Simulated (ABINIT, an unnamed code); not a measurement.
# InP (F-43m): G0W0 with ABINIT, start to end, part 2 of 3

How does a plane-wave GW calculation on InP (F-43m) run from the first input to the gap?

ABINIT 10.8.3.22 (patched build); PBE and many-body steps on it, plane waves. Known limits of the many-body steps: not at the basis limit; exchange with frozen shells missing; mesh may overstate the screening; no spin-orbit coupling; coarse k mesh.

So far. Step 2 (Ground state): The gap is direct, at Γ.

The database entry behind the starting cell differs from later determinations by our own check (0.1 to 0.3 % short, probably kX units), so it need not match the best structure at ambient conditions.

### 3. Bands along the symmetry lines

Level of this step: DFT, PBE, plane waves, norm-conserving pseudopotentials (ABINIT).

Levels along a band path, at the cheap level, show where the edges lie and whether the meshes to come will hold them.

File run.abi:

```
acell 3*1.0 Angstrom
rprim 
  -0.000000000000 2.930500000000 2.930500000000
  2.930500000000 -0.000000000000 2.930500000000
  2.930500000000 2.930500000000 -0.000000000000
ntypat 2
znucl 49 15
natom 2
typat 1 2
xred 
  0.000000000000 0.000000000000 0.000000000000
  0.250000000000 0.250000000000 0.250000000000
pp_dirpath "pseudos"
pseudos "In.upf, P.upf"
ecut 31
iscf -2
irdden 1
kptopt 0
nkpt 50
kpt 
  0.00000000 0.00000000 0.00000000
  -0.06250000 -0.06250000 0.00000000
  -0.12500000 -0.12500000 0.00000000
  -0.18750000 -0.18750000 0.00000000
  -0.25000000 -0.25000000 0.00000000
  -0.31250000 -0.31250000 0.00000000
  -0.37500000 -0.37500000 0.00000000
  -0.43750000 -0.43750000 0.00000000
  -0.50000000 -0.50000000 0.00000000
  -0.48437500 -0.48437500 0.03125000
  -0.46875000 -0.46875000 0.06250000
  -0.45312500 -0.45312500 0.09375000
  -0.43750000 -0.43750000 0.12500000
  -0.42187500 -0.42187500 0.15625000
  -0.40625000 -0.40625000 0.18750000
  -0.39062500 -0.39062500 0.21875000
  -0.37500000 -0.37500000 0.25000000
  -0.37500000 0.00000000 0.37500000
  -0.32812500 0.00000000 0.32812500
  -0.28125000 0.00000000 0.28125000
  -0.23437500 0.00000000 0.23437500
  -0.18750000 0.00000000 0.18750000
  -0.14062500 0.00000000 0.14062500
  -0.09375000 0.00000000 0.09375000
  -0.04687500 0.00000000 0.04687500
  0.00000000 0.00000000 0.00000000
  0.00000000 0.00000000 0.06250000
  0.00000000 0.00000000 0.12500000
  0.00000000 0.00000000 0.18750000
  0.00000000 0.00000000 0.25000000
  0.00000000 0.00000000 0.31250000
  0.00000000 0.00000000 0.37500000
  0.00000000 0.00000000 0.43750000
  -0.00000000 -0.00000000 0.50000000
  -0.06250000 -0.03125000 0.46875000
  -0.12500000 -0.06250000 0.43750000
  -0.18750000 -0.09375000 0.40625000
  -0.25000000 -0.12500000 0.37500000
  -0.31250000 -0.15625000 0.34375000
  -0.37500000 -0.18750000 0.31250000
  -0.43750000 -0.21875000 0.28125000
  -0.50000000 -0.25000000 0.25000000
  -0.50000000 -0.28125000 0.21875000
  -0.50000000 -0.31250000 0.18750000
  -0.50000000 -0.34375000 0.15625000
  -0.50000000 -0.37500000 0.12500000
  -0.50000000 -0.40625000 0.09375000
  -0.50000000 -0.43750000 0.06250000
  -0.50000000 -0.46875000 0.03125000
  -0.50000000 -0.50000000 0.00000000
istwfk *1
nband 16
nbdbuf 2
tolwfr 1e-08
nstep 40
prtwf 0
prtvol 0
indata_prefix "in"
outdata_prefix "out"
tmpdata_prefix "tmp"
```

On the command line:

```console
> abinit run.abi > log
```

Numbers of over 12 decimals in the logs are rounded to 6 here.

The program printed:

```text
.Version 10.8.3.22 of ABINIT. v10.8.2 released Aug 2026.

 Symmetries : space group F-4 3 m (#216); Bravais cF (face-center cubic)
[... echo of the input left out ...]
== DATASET  1 ==================================================================
-   mpi_nproc: 1, omp_nthreads: -1 (-1 if OMP is not activated)

--- !DatasetInfo
iteration_state: {dtset: 1, }
dimensions: {natom: 2, nkpt: 50, mband: 16, nsppol: 1, nspinor: 1, nspden: 1, mpw: 2826, }
cutoff_energies: {ecut:  31.0, pawecutdg:  -1.0, }
electrons: {nelect:   1.80000000E+01, charge:   0.00000000E+00, occopt:   1.00000000E+00, tsmear:   1.00000000E-02, }

 Real(R)+Recip(G) space primitive vectors, cartesian coordinates (Bohr,Bohr^-1):
 R(1)=  0.0000000  5.5378424  5.5378424  G(1)= -0.0902879  0.0902879  0.0902879
 R(2)=  5.5378424  0.0000000  5.5378424  G(2)=  0.0902879 -0.0902879  0.0902879
 R(3)=  5.5378424  5.5378424  0.0000000  G(3)=  0.0902879  0.0902879 -0.0902879
 Unit cell volume ucvol=  3.3966576E+02 bohr^3
 Angles (23,13,12)=  6.00000000E+01  6.00000000E+01  6.00000000E+01 degrees

 getcut: wavevector=  0.0000  0.0000  0.0000  ngfft=  40  40  40
         ecut(hartree)=     31.000   => boxcut(ratio)=   2.03779

--- Pseudopotential description ------------------------------------------------
- In Generated using ONCVPSP code by D. R. Hamann
- 49.00000  13.00000  171031                  znucl, zion, pspdat
12 -101130 2 -1 1964                          pspcod,pspxc,lmax,lloc,mmax
     nproj     2     2     2
  pspatm : epsatm=   25.32675051
         --- l  ekb(1:nproj) -->
             0   12.954319    1.927713
             1    5.974470    1.008552
             2   -4.045051   -1.239133
 pspatm: atomic psp has been read  and splines computed

- P Generated using ONCVPSP code by D. R. Hamann
- 15.00000   5.00000  171031                  znucl, zion, pspdat
12 -101130 2 -1 1298                          pspcod,pspxc,lmax,lloc,mmax
     nproj     2     2     2
  pspatm : epsatm=    8.05910421
         --- l  ekb(1:nproj) -->
[...]
pspatm: atomic psp has been read  and splines computed

--------------------------------------------------------------------------------

================================================================================
 prteigrs : about to open file out_EIG
 Non-SCF case, kpt    1 (  0.00000  0.00000  0.00000), residuals and eigenvalues=
  2.29E-09  2.57E-09  6.15E-09  4.64E-09  7.20E-09  8.98E-09  1.79E-09  2.72E-09
  7.19E-09  9.04E-09  6.70E-10  7.20E-09  5.55E-09  3.10E-09  4.87E-06  2.16E-05
 -3.5918E-01 -3.5918E-01 -3.5918E-01 -3.5371E-01 -3.5371E-01 -2.5890E-01
  1.6440E-01  1.6440E-01  1.6440E-01  1.9047E-01  3.1464E-01  3.1464E-01
  3.1464E-01  4.7994E-01  5.1030E-01  5.1032E-01
 Non-SCF case, kpt    2 ( -0.06250 -0.06250  0.00000), residuals and eigenvalues=
  6.58E-09  2.51E-09  7.56E-09  4.47E-09  5.68E-09  1.96E-09  9.21E-09  1.51E-09
[...]
-3.5949E-01 -3.5904E-01 -3.5904E-01 -3.5377E-01 -3.5366E-01 -2.5670E-01
[...]
3.2209E-01  4.8684E-01  4.9299E-01  5.1167E-01
 Non-SCF case, kpt    3 ( -0.12500 -0.12500  0.00000), residuals and eigenvalues=
[...]
3.4156E-01  4.5110E-01  5.1572E-01  5.2367E-01
[...]
Non-SCF case, kpt   49 ( -0.50000 -0.46875  0.03125), residuals and eigenvalues=
[...]
Non-SCF case, kpt   50 ( -0.50000 -0.50000  0.00000), residuals and eigenvalues=
[...]
-3.6586E-01 -3.5557E-01 -3.5537E-01 -3.5537E-01 -3.5243E-01 -1.7177E-01
 -4.7053E-02  7.9159E-02  7.9159E-02  2.2910E-01  2.4757E-01  5.0380E-01
[...]
--- !ResultsGS
iteration_state: {dtset: 1, }
comment   : Summary of ground state results
lattice_vectors:
- [ -0.0000000,   5.5378424,   5.5378424, ]
- [  5.5378424,  -0.0000000,   5.5378424, ]
- [  5.5378424,   5.5378424,  -0.0000000, ]
lattice_lengths: [   7.83169,    7.83169,    7.83169, ]
lattice_angles: [ 60.000,  60.000,  60.000, ] # degrees, (23, 13, 12)
lattice_volume:   3.3966576E+02
convergence: {deltae:  0.000E+00, res2:  0.000E+00, residm:  9.984E-09, diffor:  0.000E+00, }
etotal    :  -7.33929214E+01
entropy   :   0.00000000E+00
fermie    :   1.64403255E-01
cartesian_stress_tensor: null
pressure_GPa: null
xred      :
- [  0.0000E+00,   0.0000E+00,   0.0000E+00, In]
- [  2.5000E-01,   2.5000E-01,   2.5000E-01,  P]
cartesian_forces: null
force_length_stats: {min: null, max: null, mean: null, }

 Integrated electronic density in atomic spheres:
 ------------------------------------------------
 Atom  Sphere_radius  Integrated_density
[...]
================================================================================

 ----iterations are completed or convergence reached----

 Mean square residual over all n,k,spin=   60.673E-10; max=  99.845E-10
 reduced coordinates (array xred) for    2 atoms
       0.000000000000      0.000000000000      0.000000000000
       0.250000000000      0.250000000000      0.250000000000

 cartesian coordinates (angstrom) at end:
    1      0.000000     0.000000     0.000000
    2      1.465250     1.465250     1.465250
 length scales=  1.889726125908  1.889726125908  1.889726125908 bohr
              =  1.000000000000  1.000000000000  1.000000000000 angstroms
 prteigrs : about to open file out_EIG
 Eigenvalues (hartree) for nkpt=  50  k points:
 kpt#   1, nband= 16, wtk=  1.00000, kpt=  0.0000  0.0000  0.0000 (reduced coord)
[...]
kpt#   2, nband= 16, wtk=  1.00000, kpt= -0.0625 -0.0625  0.0000 (reduced coord)
[...]
kpt#   3, nband= 16, wtk=  1.00000, kpt= -0.1250 -0.1250  0.0000 (reduced coord)
[...]
kpt#  49, nband= 16, wtk=  1.00000, kpt= -0.5000 -0.4687  0.0313 (reduced coord)
[...]
kpt#  50, nband= 16, wtk=  1.00000, kpt= -0.5000 -0.5000  0.0000 (reduced coord)
  -0.36586   -0.35557   -0.35537   -0.35537   -0.35243   -0.17177   -0.04705    0.07916
   0.07916    0.22910    0.24757    0.50380    0.51644    0.51644    0.56134    0.59842

== END DATASET(S) ==============================================================
================================================================================

 -outvars: echo values of variables after computation  --------
            nband          16
             nkpt          50
          spgroup         216
 [... the other variables as echoed above ...]

 Calculation completed.
```

This step gave:

```yaml
gap: 0.7094 eV
k_of_the_valence_top: 0, 0, 0
k_of_the_conduction_bottom: 0, 0, 0
least_direct_gap: 0.7094 eV
```

The gap is 0.709 eV, as in the run before at this level.

Electronic bands along the path, in eV, zero at the top of the highest filled band:

| point | band 6 | band 7 | band 8 | band 9 | band 10 | band 11 | band 12 | band 13 |
| --- | --- | --- | --- | --- | --- | --- | --- | --- |
| Γ | -11.52 | 0.00 | 0.00 | 0.00 | 0.71 | 4.09 | 4.09 | 4.09 |
| halfway | -10.62 | -3.34 | -1.41 | -1.41 | 2.48 | 3.14 | 6.38 | 6.38 |
| X | -9.15 | -5.75 | -2.32 | -2.32 | 1.76 | 2.26 | 9.24 | 9.58 |
| halfway | -9.13 | -5.71 | -2.75 | -2.22 | 2.04 | 2.87 | 8.41 | 8.71 |
| U | -9.16 | -5.61 | -3.30 | -1.94 | 2.36 | 4.39 | 7.52 | 7.55 |
| jump to K | -9.16 | -5.61 | -3.30 | -1.94 | 2.36 | 4.39 | 7.52 | 7.55 |
| halfway | -10.53 | -3.80 | -2.01 | -0.57 | 2.84 | 4.69 | 4.99 | 5.22 |
| Γ | -11.52 | 0.00 | 0.00 | 0.00 | 0.71 | 4.09 | 4.09 | 4.09 |
| halfway | -10.84 | -3.44 | -0.56 | -0.56 | 1.79 | 4.79 | 4.79 | 5.33 |
| L | -9.80 | -5.73 | -0.97 | -0.97 | 1.50 | 4.80 | 4.80 | 7.12 |
| halfway | -9.48 | -5.55 | -2.69 | -1.63 | 3.17 | 4.19 | 5.89 | 7.23 |
| W | -9.07 | -5.60 | -2.95 | -2.91 | 4.30 | 4.38 | 5.57 | 6.21 |
| halfway | -9.11 | -5.68 | -2.65 | -2.64 | 2.69 | 3.10 | 7.66 | 7.75 |
| X | -9.15 | -5.75 | -2.32 | -2.32 | 1.76 | 2.26 | 9.24 | 9.58 |

The electronic bands as a text plot (rows in eV, shown from -8.0 to 6.7 only):

```
    6.4 |     ++            ++                 +         ++++
    5.8 |    +              ++               ++      ++++ ++
    5.2 |                  ++++++++         +     +++    +
    4.6 | +++             +     ++++++   +++++++++++++  +++
    4.0 |++              +       ++++++++++           ++++ ++
    3.3 |  ++ ++        +                             ++    ++
    2.7 |    ++++++    +   ++++++++                  +       +++
    2.1 |  ++   +++++++++++        ++      +        +         +++
    1.5 | +        +++               +   ++ ++++++++
    0.9 |+                            +++
    0.3 |*                           ***
   -0.3 | ***                   ******  *****
   -1.0 | *  *                **   ***       ********
   -1.6 |  ** ****         ***   ****    **         ***
   -2.2 |    *    *********     *                    * **      **
   -2.8 |              **     ** **        *          ** ******
   -3.4 |     **         *****              *           **
   -4.0 |       **              *            **
   -4.6 |                     **
   -5.2 |         ***      ***                 **     ***
   -5.9 |            ******                      *****   ********
   -6.5 |
   -7.1 |
   -7.7 |
         Γ           X  U|K            Γ         L        W     X
```

### 4. Empty states on the mesh, 4×4×4 mesh, 98 bands

The sums over transitions need many empty states on a uniform mesh; this step solves for them.

File run.abi:

```
acell 3*1.0 Angstrom
rprim 
  -0.000000000000 2.930500000000 2.930500000000
  2.930500000000 -0.000000000000 2.930500000000
  2.930500000000 2.930500000000 -0.000000000000
ntypat 2
znucl 49 15
natom 2
typat 1 2
xred 
  0.000000000000 0.000000000000 0.000000000000
  0.250000000000 0.250000000000 0.250000000000
pp_dirpath "pseudos"
pseudos "In.upf, P.upf"
ecut 31
ngkpt 4 4 4
nshiftk 1
shiftk 0 0 0
kptopt 1
chksymbreak 0
iscf -2
irdden 1
istwfk *1
nband 98
nbdbuf 8
tolwfr 1e-09
nstep 60
prtvol 0
indata_prefix "in"
outdata_prefix "out"
tmpdata_prefix "tmp"
```

On the command line:

```console
> abinit run.abi > log
```

The program printed:

```text
.Version 10.8.3.22 of ABINIT. v10.8.2 released Aug 2026.

 Symmetries : space group F-4 3 m (#216); Bravais cF (face-center cubic)
[... echo of the input left out ...]
== DATASET  1 ==================================================================
-   mpi_nproc: 1, omp_nthreads: -1 (-1 if OMP is not activated)

--- !DatasetInfo
iteration_state: {dtset: 1, }
dimensions: {natom: 2, nkpt: 8, mband: 98, nsppol: 1, nspinor: 1, nspden: 1, mpw: 2826, }
cutoff_energies: {ecut:  31.0, pawecutdg:  -1.0, }
electrons: {nelect:   1.80000000E+01, charge:   0.00000000E+00, occopt:   1.00000000E+00, tsmear:   1.00000000E-02, }

 Real(R)+Recip(G) space primitive vectors, cartesian coordinates (Bohr,Bohr^-1):
 R(1)=  0.0000000  5.5378424  5.5378424  G(1)= -0.0902879  0.0902879  0.0902879
 R(2)=  5.5378424  0.0000000  5.5378424  G(2)=  0.0902879 -0.0902879  0.0902879
 R(3)=  5.5378424  5.5378424  0.0000000  G(3)=  0.0902879  0.0902879 -0.0902879
 Unit cell volume ucvol=  3.3966576E+02 bohr^3
 Angles (23,13,12)=  6.00000000E+01  6.00000000E+01  6.00000000E+01 degrees

 getcut: wavevector=  0.0000  0.0000  0.0000  ngfft=  40  40  40
         ecut(hartree)=     31.000   => boxcut(ratio)=   2.03779

--- Pseudopotential description ------------------------------------------------
- In Generated using ONCVPSP code by D. R. Hamann
- 49.00000  13.00000  171031                  znucl, zion, pspdat
12 -101130 2 -1 1964                          pspcod,pspxc,lmax,lloc,mmax
     nproj     2     2     2
  pspatm : epsatm=   25.32675051
         --- l  ekb(1:nproj) -->
             0   12.954319    1.927713
             1    5.974470    1.008552
             2   -4.045051   -1.239133
 pspatm: atomic psp has been read  and splines computed

- P Generated using ONCVPSP code by D. R. Hamann
- 15.00000   5.00000  171031                  znucl, zion, pspdat
12 -101130 2 -1 1298                          pspcod,pspxc,lmax,lloc,mmax
     nproj     2     2     2
  pspatm : epsatm=    8.05910421
         --- l  ekb(1:nproj) -->
[...]
pspatm: atomic psp has been read  and splines computed

--------------------------------------------------------------------------------

================================================================================
 prteigrs : about to open file out_EIG
 Non-SCF case, kpt    1 (  0.00000  0.00000  0.00000), residuals and eigenvalues=
  2.06E-10  3.20E-10  5.05E-10  2.21E-10  2.64E-10  4.36E-10  8.37E-11  5.71E-10
  8.25E-10  3.88E-10  2.17E-10  4.59E-10  6.39E-10  3.40E-10  1.98E-10  6.03E-10
  2.06E-10  4.48E-10  8.74E-10  3.99E-10  1.18E-10  3.47E-10  4.88E-10  1.60E-10
[...]
9.71E-05  8.23E-06
 -3.5918E-01 -3.5918E-01 -3.5918E-01 -3.5371E-01 -3.5371E-01 -2.5890E-01
  1.6440E-01  1.6440E-01  1.6440E-01  1.9047E-01  3.1464E-01  3.1464E-01
  3.1464E-01  4.7994E-01  5.1030E-01  5.1030E-01  5.7734E-01  5.7734E-01
[...]
2.7553E+00  2.7553E+00  2.8135E+00  2.8135E+00  2.8358E+00  2.8358E+00
  2.8358E+00  2.9883E+00  2.9890E+00  2.9896E+00  2.9997E+00  3.0001E+00
  3.0019E+00  3.0043E+00
 prteigrs : prtvol=0 or 1, do not print more k-points.

--- !ResultsGS
iteration_state: {dtset: 1, }
comment   : Summary of ground state results
lattice_vectors:
- [ -0.0000000,   5.5378424,   5.5378424, ]
- [  5.5378424,  -0.0000000,   5.5378424, ]
- [  5.5378424,   5.5378424,  -0.0000000, ]
lattice_lengths: [   7.83169,    7.83169,    7.83169, ]
lattice_angles: [ 60.000,  60.000,  60.000, ] # degrees, (23, 13, 12)
lattice_volume:   3.3966576E+02
convergence: {deltae:  0.000E+00, res2:  0.000E+00, residm:  9.962E-10, diffor:  0.000E+00, }
etotal    :  -7.33929214E+01
entropy   :   0.00000000E+00
fermie    :   1.64403255E-01
cartesian_stress_tensor: null
pressure_GPa: null
xred      :
- [  0.0000E+00,   0.0000E+00,   0.0000E+00, In]
- [  2.5000E-01,   2.5000E-01,   2.5000E-01,  P]
cartesian_forces: null
force_length_stats: {min: null, max: null, mean: null, }

 Integrated electronic density in atomic spheres:
 ------------------------------------------------
 Atom  Sphere_radius  Integrated_density
[...]
================================================================================

 ----iterations are completed or convergence reached----

 Mean square residual over all n,k,spin=   48.502E-11; max=  99.624E-11
 reduced coordinates (array xred) for    2 atoms
       0.000000000000      0.000000000000      0.000000000000
       0.250000000000      0.250000000000      0.250000000000

 cartesian coordinates (angstrom) at end:
    1      0.000000     0.000000     0.000000
    2      1.465250     1.465250     1.465250
 length scales=  1.889726125908  1.889726125908  1.889726125908 bohr
              =  1.000000000000  1.000000000000  1.000000000000 angstroms
 prteigrs : about to open file out_EIG
 Eigenvalues (hartree) for nkpt=   8  k points:
 kpt#   1, nband= 98, wtk=  0.01563, kpt=  0.0000  0.0000  0.0000 (reduced coord)
[...]
2.73536    2.73536    2.74328    2.75533    2.75533    2.75533    2.81355    2.81355
   2.83581    2.83581    2.83581    2.98832    2.98898    2.98964    2.99969    3.00005
   3.00195    3.00427
 prteigrs : prtvol=0 or 1, do not print more k-points.

== END DATASET(S) ==============================================================
================================================================================

 -outvars: echo values of variables after computation  --------
            nband          98
             nkpt           8
          spgroup         216
 [... the other variables as echoed above ...]

 Calculation completed.
```

Numbers from this step:

* gap: 0.7094 eV
* k of the valence top: 0, 0, 0
* k of the conduction bottom: 0, 0, 0
* least direct gap: 0.7094 eV
* k points computed: 8
* lowest point of the top converged band, above the valence top: 68.9618 eV

On this mesh the gap is 0.709 eV.

(Part 2 of 3 ends here.)

[Paths, hosts, dates, memory and timing lines, banners, echoed tables and standing remarks are left out of the program output.]

[Logs are printed without paths, hosts, clocks, repeated set-up lines and the standing remarks that a program may print on its own settings, such as how far it seeks lower states.]

[Runs of the session that timed out or met a known fault of the program may be left out.]

[Hosts, paths, dates, database ids (printed as entryN), source tags and the programs' standing remarks are cut or masked in the printed files.]

[G0W0 gaps are taken among the corrected bands and points alone; a level outside them can change the order at an edge.]

[Where the unnamed code stands beside ABINIT at settings called matched, ABINIT's density can come from a denser mesh and the files from another edition; pairs whose starting gaps differed by over 0.03 eV were left out, so agreement reads better than it is.]
